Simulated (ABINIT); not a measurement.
A series of runs on CdS (Greenockite).

Symmetry: P6_3mc, No. 186, hexagonal system. Conventional cell: a = 4.137 Å, b = 4.137 Å, c = 6.714 Å, α = 90.00°, β = 90.00°, γ = 120.00°. Nearest to Cd lie 4 S at 2.52 to 2.53 Å. Nearest to S lie 4 Cd at 2.52 to 2.53 Å. Farther neighbours and most contacts between anions are not listed.

```
Cd S
1.0
     4.13700    0.00000    0.00000
    -2.06850    3.58275    0.00000
     0.00000    0.00000    6.71440
Cd S
2 2
Direct
  0.66667 0.33333 0.00000
  0.33333 0.66667 0.50000
  0.66667 0.33333 0.37500
  0.33333 0.66667 0.87500
```

The cell and positions come from the Crystallography Open Database and are kept as given unless a step says otherwise.

G0W0 on PBE (3×3×2 mesh, Godby-Needs plasmon pole), bands and screening cutoff raised together. Program: ABINIT 10.8.3.

| run | 1000 / bands | G0W0 gap (eV) |
| --- | --- | --- |
| 483 bands, screening to 201.4 eV | 2.07 | 2.113 |
| 341 bands, screening to 157 eV | 2.933 | 2.088 |
| 164 bands, screening to 90.6 eV | 6.098 | 2.024 |
| 116 bands, screening to 68.6 eV | 8.621 | 2.026 |
| 83 bands, screening to 50.3 eV | 12.05 | 2.033 |

Question: Fit the values against 1000 / bands by a straight line and predict the withheld run, 238 bands, screening to 120.8 eV (1000 / bands = 4.202). How good is the prediction?

Least squares: the means are x = 6.354 and y = 2.057 eV; Σ(x − x̄)(y − ȳ) = -0.5444 and Σ(x − x̄)² = 67.68, so the slope is -0.008044.

G0W0: 2.108 −0.00804 x eV, with an r.m.s. residual of 0.022 eV. It predicts 2.074 eV; the run gave 2.061 eV, a miss of −0.013 eV, 15 % of the range of the series. The form holds roughly.

With all rows in place the slope between neighbours lies between -0.029 and +0.002042, so the series is no line and its intercept is not to be trusted.

Limits: not at the basis limit; no spin-orbit coupling; coarse k mesh.

Measured cost of this study's runs, whether or not they are used above (ABINIT, PBE, CdS, 4 atoms, cutoff 47 Ha), all on 4 MPI ranks of Arm Neoverse V1, shared host:

| run | k-mesh | bands | screening cutoff | frequencies | wall time |
| --- | --- | --- | --- | --- | --- |
| SCF | 3×3×4 | – | – | – | 53 s |
| states at fixed density | 3×3×2 | 531 | – | – | 21 min |
| screening | 3×3×2 | 83 | 1.9 Ha | plasmon pole | 26 s |
| G0W0 self-energy | 3×3×2 | 83 | 1.9 Ha | plasmon pole | 5.5 s |
| screening | 3×3×2 | 116 | 2.5 Ha | plasmon pole | 39 s |
| G0W0 self-energy | 3×3×2 | 116 | 2.5 Ha | plasmon pole | 6.7 s |
| screening | 3×3×2 | 164 | 3.3 Ha | plasmon pole | 68 s |
| G0W0 self-energy | 3×3×2 | 164 | 3.3 Ha | plasmon pole | 10 s |
| screening | 3×3×2 | 238 | 4.4 Ha | plasmon pole | 1.9 min |
| G0W0 self-energy | 3×3×2 | 238 | 4.4 Ha | plasmon pole | 23 s |
| screening | 3×3×2 | 341 | 5.8 Ha | plasmon pole | 3.5 min |
| G0W0 self-energy | 3×3×2 | 341 | 5.8 Ha | plasmon pole | 55 s |
| screening | 3×3×2 | 483 | 7.4 Ha | plasmon pole | 6.7 min |
| G0W0 self-energy | 3×3×2 | 483 | 7.4 Ha | plasmon pole | 2.4 min |

Each time is that of one step. Some steps read the files of earlier runs, which need not all be listed here.

[Paths, hosts, dates, memory and timing lines, banners, echoed tables and standing remarks are left out of the program output.]

[Logs are printed without paths, hosts, clocks, repeated set-up lines and the standing remarks that a program may print on its own settings, such as how far it seeks lower states.]

[Runs of the session that timed out or met a known fault of the program may be left out.]

[Hosts, paths, dates, database ids (printed as entryN), source tags and the programs' standing remarks are cut or masked in the printed files.]

[G0W0 gaps are taken among the corrected bands and points alone; a level outside them can change the order at an edge.]

[Where the unnamed code stands beside ABINIT at settings called matched, ABINIT's density can come from a denser mesh and the files from another edition; pairs whose starting gaps differed by over 0.03 eV were left out, so agreement reads better than it is.]
